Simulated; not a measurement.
**Bi2Te3 (Tellurobismuthite): band gap by G0W0 on PBE**

Aim: the quasiparticle gap of Bi2Te3 (Tellurobismuthite), starting from PBE.

Method: PBE, then G0W0 on it, plane waves, PAW.

**The experiments to reproduce.**

- Gap 0.17 eV: experimental band gap; bulk crystal (literature value for pristine bulk) (quoted in “Vacancy and Antisite-Induced Ferromagnetism in Liquid-Phase Exfoliated Bi2Te3”, 2024, arxiv:2412.10539).

- Gap 175 ± 10 meV: direct gap in the mirror planes; Landau level spectroscopy, quoted from earlier work; film (quoted in “Electronic band structure of Sb2Te3”, 2023, arxiv:2312.07402).

- Gap 0.14 eV: indirect optical gap from Tauc plot; FTIR optical absorption; 300 K; ceramic (individual Bi2Te3) (“Metavalently bonded tellurides: the essence of improved thermoelectric performance in elemental Te”, 2024, pmc:11014947).

- Gap 130 meV: fundamental gap, lower end of quoted experimental range; earlier experiments; bulk crystal (quoted in “Bulk Band Structure of Bi2Te3”, 2014, arxiv:1403.3050).

- Gap 145 meV: indirect bulk gap, separation between bulk valence band and bulk conduction band from ARPES; ARPES (He I, 21.2 eV); 300 K; film (10 quintuple layer MBE film, air-exposed for 5 min so that the conduction band is occupied) on BaF2 (111) (“Intrinsic conduction through topological surface states of insulating Bi2Te3 epitaxial thin films”, 2014, arxiv:1410.1356).

This is a selection; 1 further report is not listed.

Most raw output is cut from this account.

## (1) The starting structure

It takes space group R-3m (No. 166, trigonal). The conventional cell has a = 4.386 Å, b = 4.386 Å, c = 30.497 Å, α = 90.00°, β = 90.00°, γ = 120.00°. Bi has 6 Te at 3.07 to 3.25 Å nearest. Nearest to Te lie 6 Bi at 3.25 Å. Te has 3 Bi at 3.07 Å nearest. Farther neighbours and most contacts between anions are not listed.

The cell and positions come from the Crystallography Open Database and are kept as given unless a step says otherwise. Spin-orbit coupling is left out unless a step names it. The default PAW set here is soft_2. Its files were made with PBE.

## (2) The PBE band structure

The cheap functional maps the bands first; the places of the edges decide which points the dearer methods must see.

This step: DFT, PBE, plane waves, PAW.

File input.yaml:

```yaml
crystal:
  lattice:
    - [2.193, 1.2661291403, 10.1656666667]
    - [-2.193, 1.2661291403, 10.1656666667]
    - [0.0, -2.5322582807, 10.1656666667]
  atoms:
    - { symbol: Bi, position: [0.4, 0.4, 0.4] }
    - { symbol: Bi, position: [0.6, 0.6, 0.6] }
    - { symbol: Te, position: [0.0, 0.0, 0.0] }
    - { symbol: Te, position: [0.2095, 0.2095, 0.2095] }
    - { symbol: Te, position: [0.7905, 0.7905, 0.7905] }
kpoints:
  mp_grid: { grid: [6, 6, 6] }
  band_path:
    path:
      - [[0.0, 0.0, 0.0], [0.5, 0.5, 0.5], [0.82299161, 0.17700839, 0.5]]
      - [[0.5, -0.17700839, 0.17700839], [0.5, 0.0, 0.0], [0.0, 0.0, 0.0], [0.3385042, -0.3385042, 0.0]]
      - [[0.6614958, 0.0, 0.3385042], [0.5, 0.0, 0.5], [0.0, 0.0, 0.0]]
    npoints: 10
hamiltonian:
  xc: pbe
scf:
  occupations: { method: fermi_dirac, width: 0.02 }
  n_extra_bands: 5
output:
  eigenvalues: true
  forces: true
  stress: true
  write_density: true
  write_potential: true
  elf: true
  volumetric_format: npy
```

On the command line:

```sh
$ dft run input.yaml --threads 3 --pin off --max-ram 92160MiB --backend cuda --events-out ev --progress --plain --runs-dir out --devices 1 --max-vram 13GiB  # rebuilt from the run's record
```

Wall time 8.9 s (1 × NVIDIA H100 80GB HBM3 (shared by 6 runs) with 3 threads of AMD EPYC 7R13 (Zen 3), shared host); peak memory 1 GiB; 8.8 s of CPU time.

This step gave:

- pressure: 1.901 GPa
- filled bands: 39
- gap: 0.2919 eV
- valence top at: Γ
- conduction bottom at: Γ
- least direct gap: 0.2919 eV

The gap is direct, at Γ.

The electronic bands at the labelled points (eV, zero at the top of the highest nominally filled band):

```
     point  band 36  band 37  band 38  band 39  band 40  band 41  band 42  band 43
         Γ    -1.71    -0.87    -0.87     0.00     0.29     0.65     0.65     1.97
   halfway    -1.56    -1.00    -1.00    -0.27     0.60     0.85     0.85     1.86
         T    -1.41    -1.16    -1.16    -0.44     0.84     1.13     1.13     1.64
   halfway    -1.67    -1.51    -1.24    -1.22     1.57     2.02     2.08     2.21
        H2    -2.56    -1.95    -0.98    -0.78     1.20     1.45     2.52     3.24
jump to H0    -2.56    -1.95    -0.98    -0.78     1.20     1.45     2.52     3.24
   halfway    -2.37    -2.18    -1.81    -1.58     2.17     2.20     2.72     2.83
         L    -2.91    -2.42    -0.92    -0.51     0.58     1.06     2.75     2.79
   halfway    -2.02    -0.98    -0.88    -0.62     1.02     1.43     1.46     2.51
         Γ    -1.71    -0.87    -0.87     0.00     0.29     0.65     0.65     1.97
   halfway    -2.48    -0.87    -0.83    -0.45     0.86     1.35     1.41     2.77
        S0    -2.97    -1.62    -1.39    -0.65     1.08     2.01     2.05     3.63
jump to S2    -2.97    -1.62    -1.39    -0.65     1.08     2.01     2.05     3.63
   halfway    -3.12    -0.95    -0.61    -0.58     0.87     0.92     1.23     3.27
         F    -1.99    -1.82    -1.55    -0.96     0.85     1.52     2.05     2.65
   halfway    -1.81    -1.36    -1.29    -1.28     1.56     1.73     1.99     2.39
         Γ    -1.71    -0.87    -0.87     0.00     0.29     0.65     0.65     1.97
```

Valence density in the ac plane of the conventional cell at fractional y = 0.000, with atoms of Bi and Te within 0.2 Å of it. It is the smooth field of the valence electrons, not physical close to the nuclei.

Values in units of 1e0 e/Å³, 24 rows by 14 columns, each cell a mean:
```
4.8 2.8 0.9 0.4 0.2 0.1 0.1 0.1 0.1 0.1 0.2 0.5 1.6 3.9
0.1 0.1 0.1 0.1 0.1 0.2 0.2 0.2 0.2 0.1 0.1 0.1 0.1 0.1
0.0 0.0 0.0 0.1 0.1 0.2 0.3 0.3 0.3 0.2 0.1 0.1 0.0 0.0
0.1 0.1 0.1 0.1 0.1 0.1 0.1 0.2 0.1 0.1 0.1 0.1 0.1 0.1
6.5 3.8 1.1 0.4 0.2 0.1 0.0 0.0 0.1 0.1 0.2 0.6 2.1 5.3
5.3 3.0 1.0 0.4 0.2 0.1 0.1 0.1 0.1 0.2 0.3 0.5 1.7 4.3
0.1 0.1 0.1 0.1 0.1 0.2 0.2 0.2 0.2 0.1 0.1 0.1 0.1 0.1
0.0 0.0 0.0 0.1 0.1 0.2 0.2 0.2 0.2 0.2 0.1 0.1 0.0 0.0
0.5 0.4 0.2 0.2 0.1 0.1 0.2 0.2 0.2 0.1 0.1 0.2 0.3 0.5
6.2 4.5 2.0 0.6 0.2 0.1 0.1 0.1 0.1 0.1 0.3 1.0 3.2 5.5
0.7 0.5 0.3 0.2 0.2 0.2 0.2 0.2 0.2 0.2 0.2 0.2 0.4 0.6
0.0 0.0 0.0 0.1 0.1 0.1 0.2 0.2 0.1 0.1 0.1 0.0 0.0 0.0
0.0 0.0 0.0 0.1 0.1 0.1 0.2 0.2 0.2 0.1 0.1 0.1 0.0 0.0
1.3 0.9 0.5 0.2 0.2 0.2 0.2 0.2 0.2 0.2 0.2 0.3 0.7 1.2
5.8 4.3 1.9 0.6 0.2 0.1 0.1 0.1 0.1 0.1 0.3 1.0 3.0 5.2
0.3 0.2 0.2 0.1 0.1 0.2 0.2 0.2 0.2 0.2 0.1 0.1 0.2 0.2
0.0 0.0 0.0 0.1 0.1 0.2 0.2 0.2 0.2 0.1 0.1 0.1 0.0 0.0
0.1 0.1 0.1 0.1 0.1 0.2 0.2 0.2 0.2 0.1 0.1 0.1 0.1 0.1
7.4 4.2 1.3 0.4 0.2 0.1 0.1 0.1 0.1 0.2 0.3 0.7 2.3 6.0
4.4 2.5 0.8 0.3 0.1 0.1 0.0 0.0 0.1 0.1 0.2 0.5 1.4 3.6
0.1 0.1 0.1 0.1 0.1 0.1 0.2 0.2 0.2 0.1 0.1 0.1 0.1 0.1
0.0 0.0 0.0 0.1 0.1 0.2 0.3 0.3 0.2 0.2 0.1 0.1 0.0 0.0
0.1 0.1 0.1 0.1 0.1 0.2 0.2 0.2 0.2 0.1 0.1 0.1 0.1 0.1
7.0 4.0 1.2 0.4 0.2 0.1 0.1 0.1 0.1 0.1 0.3 0.6 2.2 5.7
```
Columns run along a (4.4 Å), rows up along c (30.5 Å), edges of the conventional cell, whose origin can differ from the input's. Atoms in or near the plane, at fractional coordinates: Bi at (0.00, 0.40), Bi at (0.00, 0.60), Te at (0.00, 0.00), Te at (0.00, 0.21), Te at (0.00, 0.79).

ELF in the ac plane of the conventional cell at fractional y = 0.000, with atoms of Bi and Te within 0.2 Å of it. It is the smooth field of the valence electrons, not physical close to the nuclei.

Ten even steps from '_' (0.02) to '@' (0.60), each cell a mean:
```
++**%%@@##==::::--**%%@@##++
----::::--==++++++==--::::--
____..==**%%@@@@@@%%++::____
==------==**%%%%##++--::--==
==**%%@@%%==..__::**@@@@##++
==++##@@%%++--::==##@@%%**==
----------==++++====--::----
____..--**%%%%@@%%##++::____
========++##%%%%%%**++======
----****++--::::::==++**++--
======++##%%@@@@@@%%**++====
____..::==****##**++--..____
____..--++####%%##**==::____
==++++++**%%%%%%%%##**++++==
--==****==--::::::--++**++--
==----==**%%@@@@%%##++==----
____..--++##%%%%##**==::____
======--====++++====----====
--==##@@@@++--::==##@@%%**--
**##%%%%##--....::++%%@@%%**
::::::--++##@@@@%%**==::::::
____..--**%%@@@@%%##++::____
====------==++++++==------==
==++%%@@%%++::..--**@@@@**==
```
Columns run along a (4.4 Å), rows up along c (30.5 Å), edges of the conventional cell, whose origin can differ from the input's. Atoms in or near the plane, at fractional coordinates: Bi at (0.00, 0.40), Bi at (0.00, 0.60), Te at (0.00, 0.00), Te at (0.00, 0.21), Te at (0.00, 0.79).

## (3) G0W0 on the 4×4×4 mesh

G0W0 replaces the xc potential by the self-energy, built once from these orbitals. Only a window of levels is corrected, while the sums run over the empty bands that the input names.

This step: G0W0 on PBE, plane waves, PAW.

input.yaml, the sections that differ from step 2:

```yaml
kpoints:
  mp_grid: { grid: [4, 4, 4] }
scf:
  occupations: { method: fixed }
gw:
  n_empty_bands: 1087
  ecut_chi: 200.0
  qp_bands: [v2, c2]
  qp_kpoints: band_edges
  screening: { model: contour_deformation }
# crystal, hamiltonian: as in step 2
# output: removed
```

Wall time 2.2 min (1 × NVIDIA H100 80GB HBM3 (shared by 6 runs) with 3 threads); peak memory 4.5 GiB; 3.8 min of CPU time.

Numbers from this step:

```yaml
bands_summed: 1126
rpa_eps_infinity_on_this_mesh_eigenvalues: 47.39, 47.39, 54.40
plane_waves_in_the_screening_matrix: 1073
q_points_in_the_mesh: 64
g0w0_gap_on_the_mesh: 0.5218 eV
k_of_the_valence_top: 0, 0, 0
k_of_the_conduction_bottom: 0, 0, 0
starting_gap_on_the_mesh: 0.2971 eV
z_at_the_valence_top: 0.7519
z_at_the_conduction_bottom: 0.7698
least_direct_g0w0_gap_on_the_computed_points: 0.5218 eV
```

The gap on the mesh goes from 0.30 eV to 0.52 eV, a correction of +0.22 eV. Between the two edge states, bare exchange in place of the xc potential would open the gap by 3.07 eV, and correlation takes back 2.84 eV.

Limits: finite bands, cutoff and mesh; model gap, bands may invert with spin-orbit coupling; mesh may overstate the screening; no spin-orbit coupling. v1 is the top filled band, c1 the lowest empty one. Levels before and after the correction, in eV, zero at the valence-band top of each column:

```
           conduction bottom  valence top
Kohn-Sham               0.30         0.00
     G0W0               0.52         0.00
```

```
           level  occupation  energy (eV)
Kohn-Sham   Γ v2           2       -0.865
Kohn-Sham   Γ v1           2        0.000
Kohn-Sham   Γ c1           0        0.297
Kohn-Sham   Γ c2           0        0.653
     G0W0   Γ v2           2       -0.911
     G0W0   Γ v1           2        0.000
     G0W0   Γ c1           0        0.522
     G0W0   Γ c2           0        0.872
```

Mean over the mesh in bins of 0.25 1/Å. The static inverse dielectric function, diagonal by length of q+G:

```
length of q+G (Å⁻¹)  static inverse dielectric function, diagonal
               0.23                                        0.0534
               0.49                                         0.126
               0.79                                         0.218
               1.04                                         0.311
               1.25                                         0.384
               1.50                                         0.473
               1.76                                         0.552
               2.00                                         0.618
               2.26                                         0.677
               2.52                                         0.726
               2.75                                         0.765
               3.00                                         0.801
               3.26                                         0.836
               3.50                                         0.867
               3.75                                         0.892
               4.00                                         0.913
               4.25                                         0.929
               4.50                                         0.941
               4.75                                         0.951
               5.00                                         0.959
               5.25                                         0.965
               5.50                                         0.970
               5.76                                         0.975
               6.00                                         0.979
               6.25                                         0.982
               6.50                                         0.985
               6.75                                         0.988
               7.00                                         0.990
               7.19                                         0.991
```

The parts of the quasiparticle energy at the two band edges (eV; QP = start + Σx + Σc − Vxc):

```
 run               edge  start      Σx     Σc     Vxc     Z    QP
G0W0        valence top   9.31  -14.61  -0.19  -14.34  0.75  8.86
G0W0  conduction bottom   9.61  -10.04  -3.03  -12.84  0.77  9.38
```

## (4) What spin-orbit coupling does to the gap

The many-body steps leave out spin-orbit coupling, so its effect is taken from a two-component run, with twice the bands.

This step: DFT, PBE with spin-orbit coupling, plane waves, PAW.

input.yaml, the sections that differ from step 3:

```yaml
kpoints:
  mp_grid: { grid: [6, 6, 6] }
  band_path:
    path:
      - [0.0, 0.0, 0.0]
      - [0.5, 0.5, 0.5]
      - [0.82299161, 0.17700839, 0.5]
      - [0.5, -0.17700839, 0.17700839]
      - [0.5, 0.0, 0.0]
      - [0.3385042, -0.3385042, 0.0]
      - [0.6614958, 0.0, 0.3385042]
      - [0.5, 0.0, 0.5]
    npoints: 1
scf:
  occupations: { method: fermi_dirac, width: 0.02 }
  n_extra_bands: 10
magnetization:
  noncollinear: true
  spin_orbit: true
output:
  eigenvalues: true
  forces: true
  stress: true
# crystal, hamiltonian: as in step 3
# gw: removed
```

The job ended after 7.7 s (1 × NVIDIA H100 80GB HBM3 (shared by 6 runs) with 3 threads; peak memory 1.1 GiB; 12 s of CPU time).

This step gave:

```
pressure             : 2.323 GPa
gap                  : 0.1537 eV
valence top at       : k = (0.333, 0.333, -0.500)
conduction bottom at : k = (0.333, 0.333, 0.333)
least direct gap     : 0.1995 eV
```

The gap stands −0.14 eV against PBE, and the valence top moves to (0.333, 0.333, -0.500), and the conduction bottom moves to (0.333, 0.333, 0.333).

With spin-orbit coupling the PBE gap goes from 0.292 eV to 0.154 eV, a change of −0.138 eV, read at the same corners and edge points and on the mesh. With a gap this narrow beside heavy atoms the coupling is no small change and can invert the bands, so the change can't simply be added to the G0W0 gap.

## (5) Results

| Item | Value |
| --- | --- |
| PBE gap | 0.29 eV, direct |
| G0W0 gap on the mesh | 0.52 eV, from k = Γ to k = Γ |
| GW settings | 4×4×4 mesh, 1087 empty bands, screening to 200 eV |
| known limits | not at the basis limit; model gap, bands may invert with spin-orbit coupling; mesh may overstate the screening; no spin-orbit coupling |

The correction moves the gap on the mesh from 0.30 eV to 0.52 eV (+0.22 eV): the valence edge shifts by −0.46 eV and the conduction edge by −0.23 eV on the run's own scale. Z is 0.75 and 0.77 at the edges, as usual for well-defined quasiparticles. The GW step took 2.2 min, about 15 times the 8.9 s of the PBE step. Bands and cutoff are finite, so the gap is not at the basis limit. The miss can reach some tenths of an eV and take either sign; the mesh is an error of its own. Against experiment, by G0W0@PBE: the gap of 0.52 eV lies +0.35 eV from the measured 0.17 eV (kind not stated, quoted 2024); the direct gap of 0.52 eV lies +0.35 eV from the measured 175 ± 10 meV (direct, quoted 2023); the gap of 0.52 eV lies +0.38 eV from the measured 0.14 eV (indirect, 300 K, 2024); the gap of 0.52 eV lies +0.39 eV from the measured 130 meV (kind not stated, quoted 2014); the gap of 0.52 eV lies +0.38 eV from the measured 145 meV (indirect, 300 K, on BaF2 (111), 2014). An exciton line or allowed optical edge lies below the quasiparticle gap by the binding energy; a forbidden edge can push the onset above it. The calculation has static nuclei and no excitons; a measured gap holds zero-point and thermal motion, which mostly lowers it. Where an edge is built on 6p states of lead, bismuth or thallium, scalar-relativistic gaps usually stand too wide, by a few tenths to over one eV. With atoms this heavy and so narrow a gap, spin-orbit coupling can invert the bands. These scalar-relativistic gaps are then model values, not to be set against experiment, and a spin-orbit change taken from DFT can't simply be added. The RPA ε∞ on this mesh reaches over 25; with a narrow direct gap a coarse mesh can overstate it, and the correction is then too small.

[Paths, hosts, dates, memory and timing lines, banners, echoed tables and standing remarks are left out of the program output.]

[Logs are printed without paths, hosts, clocks, repeated set-up lines and the standing remarks that a program may print on its own settings, such as how far it seeks lower states.]

[Runs of the session that timed out or met a known fault of the program may be left out.]

[Cells called generated may have been cut or substituted from an entry of the Crystallography Open Database or the Materials Project.]

[Hosts, paths, dates, database ids (printed as entryN), source tags and the programs' standing remarks are cut or masked in the printed files.]
